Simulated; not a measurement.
**Al2Pt: what the settings do to the optical spectrum**

Aim: to see which settings the spectrum of Al2Pt depends on, and what each costs. The cell comes from an older database entry, whose edges can differ from later determinations, mostly by under a per cent.

Main program and level: unnamed code; DFT, PBE, plane-wave PAW, default files, scalar-relativistic, independent-particle optical response without local fields.

The database entry behind the starting cell differs from later determinations by our own check (0.1 to 0.3 % short, probably kX units), so it need not match the best structure at ambient conditions.

**1. The starting structure**

Symmetry: Fm-3m, No. 225, cubic system. The conventional cell has a = 5.910 Å, b = 5.910 Å, c = 5.910 Å, α = 90.00°, β = 90.00°, γ = 90.00°. Pt has 8 Al at 2.56 Å nearest. Nearest to Al lie 4 Pt at 2.56 Å. Farther neighbours are not listed.

Structure file:

```cif
data_structure
_symmetry_space_group_name_H-M 'P 1'
_symmetry_Int_Tables_number 1
_cell_length_a 4.1790
_cell_length_b 4.1790
_cell_length_c 4.1790
_cell_angle_alpha 60.000
_cell_angle_beta 60.000
_cell_angle_gamma 60.000
_cell_volume 51.61
loop_
_atom_site_label
_atom_site_type_symbol
_atom_site_fract_x
_atom_site_fract_y
_atom_site_fract_z
_atom_site_occupancy
Pt1 Pt 0.00000 0.00000 0.00000 1
Al2 Al 0.75000 0.75000 0.75000 1
Al3 Al 0.25000 0.25000 0.25000 1
```

**2. Spectrum**

With the density converged, the vertical transitions are summed over the zone.

Input file input.yaml:

```yaml
crystal:
  lattice:
    - [0.0, 2.955, 2.955]
    - [2.955, 0.0, 2.955]
    - [2.955, 2.955, 0.0]
  atoms:
    - { symbol: Pt, position: [0.0, 0.0, 0.0] }
    - { symbol: Al, position: [0.75, 0.75, 0.75] }
    - { symbol: Al, position: [0.25, 0.25, 0.25] }
kpoints:
  mp_grid: { grid: [9, 9, 9] }
scf:
  occupations: { method: fermi_dirac, width: 0.1 }
hamiltonian:
  xc: pbe
  pseudopotentials: { kind: paw }
output:
  optics:
    e_range: [0, 20]
    de: 0.05
    sigma: 0.15
    drude_damping: 0.03
    nscf_kmesh: { grid: [12, 12, 12] }
    bands: auto
```

Command:

```console
> dft run input.yaml --threads 2 --pin off --max-ram 5120MiB --backend cpu --events-out ev --progress --plain --runs-dir out
```

Numbers of over 12 decimals in the logs are rounded to 6 here.

Output:

```text
[...]
Crystal: 3 atoms, lattice volume = 51.606 Å³
Basis set: ecut = 420 eV, 965 PW (Γ)
Bands: 16, of which v1, the nominal top of the filled ones, is band 12 counted from 1 (11 counted from 0)
[...]
Space group: Fm-3m (ITA 225), of the structure as read, at distance tolerance 3.7e-5 Å
k-points: 35 of 729
[...]
SCF 1 converged in 9 iterations: F = -13600.688161 eV  dr2 = 1.59e-12
[...]
SCF converged after 9 iterations
Free energy (F): -13600.688161 eV
[...]
Fermi energy:    11.453603 eV
[...]
(head of the table of spectra)
# intraband_term = drude
# n_periodic_directions = 3
# eps1_interband_at_0(xx yy zz xy xz yz) = 59.080838 59.080838 59.080838 -0.000000 -0.000000 0.000000
# eps1_interband_at_0_completed(xx yy zz) = 59.097949 59.097949 59.097949
# k_sum = mesh_cells
# eps2_relative_error = 0.0038
# drude_weight_relative_error = 0.0016
# eps1_interband_at_0_relative_error = 0.0067
# f_sum_interband_n_eff(xx yy zz) = 18.581827 18.581827 18.581827
# f_sum_interband_n_eff_momentum_only(xx yy zz) = 13.382874 13.382874 13.382874
# fermi_ev = 11.408775
# fermi_mp_grid = 12 12 12
# fermi_mp_shift = 0 0 0
# occupation_method = fermi_dirac
# smearing_width_ev = 1e-1
# drude_damping_ev = 3e-2
# drude_plasma_energy_squared_ev2(xx yy zz xy xz yz) = 63.166442 63.166442 63.166442 -0.000000 -0.000000 0.000000
# drude_plasma_energy_ev(xx yy zz) = 7.947732 7.947732 7.947732
# f_sum_intraband_n_eff(xx yy zz) = 2.364146 2.364146 2.364146
# f_sum_n_eff(xx yy zz) = 20.945973 20.945973 20.945973 of n_electrons = 24.000000
```

Elapsed: 31 s, on 2 threads of Intel Xeon Platinum 8259CL at 2.50GHz (Skylake/Cascade Lake), shared host; peak memory 1.1 GiB.

Numbers from this step:

* main peak of the optical conductivity above 1 eV, first axis: 8.466 eV
* Drude plasma energy, first axis: 7.948 eV
* bands summed: 61
* spectra valid up to: 43.15 eV
* program's estimate of the k-sum error in Im epsilon: 0.38 %
* electrons in the f-sum: 20.95

The Im ε, any direction has structure finer than the step of the table below, so its rows give means over 0.5 eV, whole bins alone (the curve runs from 0.3 to 20 eV). Peaks (eV: height): 0.90: 33.1, 4.00: 12.5.

The Im ε, any direction by photon energy; means over each step:

| photon energy (eV) | Im ε, any direction |
| --- | --- |
| 1.0 | 28.3 |
| 1.5 | 9.44 |
| 2.0 | 3.85 |
| 2.5 | 2.53 |
| 3.0 | 3.48 |
| 3.5 | 8.86 |
| 4.0 | 12.3 |
| 4.5 | 10.9 |
| 5.0 | 6.14 |
| 5.5 | 4.36 |
| 6.0 | 3.59 |
| 6.5 | 3.70 |
| 7.0 | 3.63 |
| 7.5 | 3.97 |
| 8.0 | 4.91 |
| 8.5 | 6.23 |
| 9.0 | 3.62 |
| 9.5 | 3.00 |
| 10.0 | 3.05 |
| 10.5 | 2.62 |
| 11.0 | 2.40 |
| 11.5 | 1.99 |
| 12.0 | 1.67 |
| 12.5 | 1.47 |
| 13.0 | 1.36 |
| 13.5 | 1.24 |
| 14.0 | 1.06 |
| 14.5 | 0.831 |
| 15.0 | 0.837 |
| 15.5 | 0.855 |
| 16.0 | 0.772 |
| 16.5 | 0.774 |
| 17.0 | 0.740 |
| 17.5 | 0.744 |
| 18.0 | 0.725 |
| 18.5 | 0.648 |
| 19.0 | 0.715 |
| 19.5 | 0.696 |

**3. One more variant**

In this try the input is made faulty on purpose, to show what that does.

input.yaml, as its differences from that of step 2:

```diff
@@ -13,2 +13,3 @@
   occupations: { method: fermi_dirac, width: 0.1 }
+  max_iter: 60
 hamiltonian:
@@ -24 +25,2 @@
     bands: auto
+    NEDOS: true
```

Output:

```text
Error: YAML parse error: error: line 26 column 5: unknown field `NEDOS`, expected one of e_range, de, sigma, scheme, scissors, drude_damping, nscf_kmesh, kdotp_interpolation, bands, direct_gap_floor, off_mesh_gap_check, smearing_carriers
  --> <input>:26:5
   |
24 |     nscf_kmesh: { grid: [12, 12, 12] }
25 |     bands: auto
26 |     NEDOS: true
   |     ^ unknown field `NEDOS`, expected one of e_range, de, sigma, scheme, scissors, drude_damping, nscf_kmesh, kdotp_interpolation, bands, direct_gap_floor, off_mesh_gap_check, smearing_carriers
```

Wall time 0.01 s (2 threads); peak memory 0.09 GiB.

The run ended with an error.

The program's message: “Error: YAML parse error: error: line 26 column 5: unknown field `NEDOS`, expected one of e_range, de, sigma, scheme, scissors, drude_damping, nscf_kmesh, kdotp_interpolation, bands, direct_gap_floor, …”

The change that led to it: output.optics.NEDOS = true.

The cure is to go back to the base run's input.

**4. Volume, +2 %**

How does the response follow a deformation of the cell?

input.yaml, as its differences from that of step 3:

```diff
@@ -2,5 +2,5 @@
   lattice:
-    - [0.0, 2.955, 2.955]
-    - [2.955, 0.0, 2.955]
-    - [2.955, 2.955, 0.0]
+    - [0.0, 2.9745701068, 2.9745701068]
+    - [2.9745701068, 0.0, 2.9745701068]
+    - [2.9745701068, 2.9745701068, 0.0]
   atoms:
@@ -13,3 +13,2 @@
   occupations: { method: fermi_dirac, width: 0.1 }
-  max_iter: 60
 hamiltonian:
@@ -25,2 +24 @@
     bands: auto
-    NEDOS: true
```

Output:

```text
[...]
Crystal: 3 atoms, lattice volume = 52.638 Å³
Basis set: ecut = 420 eV, 965 PW (Γ)
Bands: 16, of which v1, the nominal top of the filled ones, is band 12 counted from 1 (11 counted from 0)
[...]
k-points: 35 of 729
[...]
SCF 1 converged in 9 iterations: F = -13600.695254 eV  dr2 = 1.33e-12
[...]
SCF converged after 9 iterations
Free energy (F): -13600.695254 eV
[...]
Fermi energy:    11.153627 eV
[...]
(head of the table of spectra)
# intraband_term = drude
# n_periodic_directions = 3
[...]
# eps1_interband_at_0_completed(xx yy zz) = 57.910045 57.910045 57.910045
# k_sum = mesh_cells
# eps2_relative_error = 0.0037
# drude_weight_relative_error = 0.0018
# eps1_interband_at_0_relative_error = 0.0070
# f_sum_interband_n_eff(xx yy zz) = 18.489763 18.489763 18.489763
# f_sum_interband_n_eff_momentum_only(xx yy zz) = 13.344482 13.344482 13.344482
# fermi_ev = 11.108240
# fermi_mp_grid = 12 12 12
# fermi_mp_shift = 0 0 0
# occupation_method = fermi_dirac
# smearing_width_ev = 1e-1
# drude_damping_ev = 3e-2
[...]
# drude_plasma_energy_ev(xx yy zz) = 7.871899 7.871899 7.871899
# f_sum_intraband_n_eff(xx yy zz) = 2.365631 2.365631 2.365631
# f_sum_n_eff(xx yy zz) = 20.855394 20.855394 20.855394 of n_electrons = 24.000000
```

Run time: 30 s. Hardware: 2 threads; peak memory 1.1 GiB; 57 s of CPU time.

Numbers from this step:

* main peak of the optical conductivity above 1 eV, first axis: 8.320 eV
* Drude plasma energy, first axis: 7.872 eV
* spectra valid up to: 42.64 eV
* program's estimate of the k-sum error in Im epsilon: 0.37 %
* electrons in the f-sum: 20.86

The atoms keep their fractional positions in the strained cell; they aren't relaxed.

The Im ε has structure finer than the step of the table below, so its rows give means over 1 eV, whole bins alone (the curve runs from 0.3 to 20 eV). Peaks (eV: height): base run 0.9: 33.1, 4.0: 12.5; volume, +2 % 0.9: 34.3, 3.9: 12.7.

The runs together. Table of Im ε by photon energy; means over each step:

| photon energy (eV) | base run | volume, +2 % |
| --- | --- | --- |
| 1 | 24.3 | 24.5 |
| 2 | 4.25 | 4.18 |
| 3 | 4.12 | 4.80 |
| 4 | 11.8 | 12.1 |
| 5 | 6.68 | 6.01 |
| 6 | 3.71 | 3.64 |
| 7 | 3.72 | 3.84 |
| 8 | 5.12 | 5.46 |
| 9 | 4.02 | 3.43 |
| 10 | 2.96 | 2.85 |
| 11 | 2.36 | 2.25 |
| 12 | 1.69 | 1.59 |
| 13 | 1.36 | 1.30 |
| 14 | 1.05 | 0.960 |
| 15 | 0.840 | 0.828 |
| 16 | 0.786 | 0.768 |
| 17 | 0.748 | 0.737 |
| 18 | 0.714 | 0.676 |
| 19 | 0.702 | 0.692 |

The conductivity's main peak above 1 eV goes from 8.47 to 8.32 eV and the Drude plasma energy along the first axis goes from 7.95 to 7.87 eV, at about the same cost.

**5. Denser mesh, 16×16×16**

A change of the response mesh tests the sum over the zone.

input.yaml, the sections that differ from step 4:

```yaml
crystal:
  lattice:
    - [0.0, 2.955, 2.955]
    - [2.955, 0.0, 2.955]
    - [2.955, 2.955, 0.0]
  atoms:
    - { symbol: Pt, position: [0.0, 0.0, 0.0] }
    - { symbol: Al, position: [0.75, 0.75, 0.75] }
    - { symbol: Al, position: [0.25, 0.25, 0.25] }
output:
  optics:
    e_range: [0, 20]
    de: 0.05
    sigma: 0.15
    drude_damping: 0.03
    nscf_kmesh: { grid: [16, 16, 16] }
    bands: auto
# kpoints, scf, hamiltonian: as in step 4
```

Output:

```text
[...]
Crystal: 3 atoms, lattice volume = 51.606 Å³
Basis set: ecut = 420 eV, 965 PW (Γ)
Bands: 16, of which v1, the nominal top of the filled ones, is band 12 counted from 1 (11 counted from 0)
[...]
k-points: 35 of 729
[...]
SCF 1 converged in 9 iterations: F = -13600.688161 eV  dr2 = 1.59e-12
[...]
SCF converged after 9 iterations
Free energy (F): -13600.688161 eV
[...]
Fermi energy:    11.453603 eV
[...]
(head of the table of spectra)
# intraband_term = drude
# n_periodic_directions = 3
[...]
# eps1_interband_at_0_completed(xx yy zz) = 59.101337 59.101337 59.101337
# k_sum = mesh_cells
# eps2_relative_error = 0.0022
# drude_weight_relative_error = 0.0026
# eps1_interband_at_0_relative_error = 0.0040
# f_sum_interband_n_eff(xx yy zz) = 18.582468 18.582468 18.582468
# f_sum_interband_n_eff_momentum_only(xx yy zz) = 13.378849 13.378849 13.378849
# fermi_ev = 11.408755
# fermi_mp_grid = 16 16 16
# fermi_mp_shift = 0 0 0
# occupation_method = fermi_dirac
# smearing_width_ev = 1e-1
# drude_damping_ev = 3e-2
[...]
# drude_plasma_energy_ev(xx yy zz) = 7.948863 7.948863 7.948863
# f_sum_intraband_n_eff(xx yy zz) = 2.364819 2.364819 2.364819
# f_sum_n_eff(xx yy zz) = 20.947287 20.947287 20.947287 of n_electrons = 24.000000
```

Run time: 85 s. Hardware: 2 threads; peak memory 1.3 GiB.

Numbers from this step:

```
main peak of the optical conductivity above 1 eV, first axis : 8.466 eV
Drude plasma energy, first axis                              : 7.949 eV
spectra valid up to                                          : 43.14 eV
program's estimate of the k-sum error in Im epsilon          : 0.22 %
electrons in the f-sum                                       : 20.95
```

The Im ε has structure finer than the step of the table below, so its rows give means over 0.5 eV, whole bins alone (the curve runs from 0.3 to 20 eV). Peaks (eV: height): base run 0.90: 33.1, 4.00: 12.5; denser mesh, 16×16×16 0.90: 33.2, 4.00: 12.5.

The runs together. The Im ε by photon energy; means over each step:

| photon energy (eV) | base run | denser mesh, 16×16×16 |
| --- | --- | --- |
| 1.0 | 28.3 | 28.3 |
| 1.5 | 9.44 | 9.43 |
| 2.0 | 3.85 | 3.85 |
| 2.5 | 2.53 | 2.53 |
| 3.0 | 3.48 | 3.47 |
| 3.5 | 8.86 | 8.86 |
| 4.0 | 12.3 | 12.3 |
| 4.5 | 10.9 | 10.9 |
| 5.0 | 6.14 | 6.13 |
| 5.5 | 4.36 | 4.36 |
| 6.0 | 3.59 | 3.59 |
| 6.5 | 3.70 | 3.70 |
| 7.0 | 3.63 | 3.63 |
| 7.5 | 3.97 | 3.97 |
| 8.0 | 4.91 | 4.91 |
| 8.5 | 6.23 | 6.23 |
| 9.0 | 3.62 | 3.62 |
| 9.5 | 3.00 | 3.00 |
| 10.0 | 3.05 | 3.05 |
| 10.5 | 2.62 | 2.62 |
| 11.0 | 2.40 | 2.40 |
| 11.5 | 1.99 | 1.99 |
| 12.0 | 1.67 | 1.67 |
| 12.5 | 1.47 | 1.47 |
| 13.0 | 1.36 | 1.36 |
| 13.5 | 1.24 | 1.24 |
| 14.0 | 1.06 | 1.06 |
| 14.5 | 0.831 | 0.831 |
| 15.0 | 0.837 | 0.837 |
| 15.5 | 0.855 | 0.855 |
| 16.0 | 0.772 | 0.772 |
| 16.5 | 0.774 | 0.774 |
| 17.0 | 0.740 | 0.741 |
| 17.5 | 0.744 | 0.744 |
| 18.0 | 0.725 | 0.725 |
| 18.5 | 0.648 | 0.648 |
| 19.0 | 0.715 | 0.715 |
| 19.5 | 0.696 | 0.696 |

The conductivity's main peak above 1 eV stays at 8.47 eV and the Drude plasma energy along the first axis stays at 7.95 eV, at 2.8 times the base run's time.

(Continued in part 2 of 2.)

[Logs are printed without paths, hosts, clocks, repeated set-up lines and the standing remarks that a program may print on its own settings, such as how far it seeks lower states.]

[Hosts, paths, dates, database ids (printed as entryN), source tags and the programs' standing remarks are cut or masked in the printed files.]
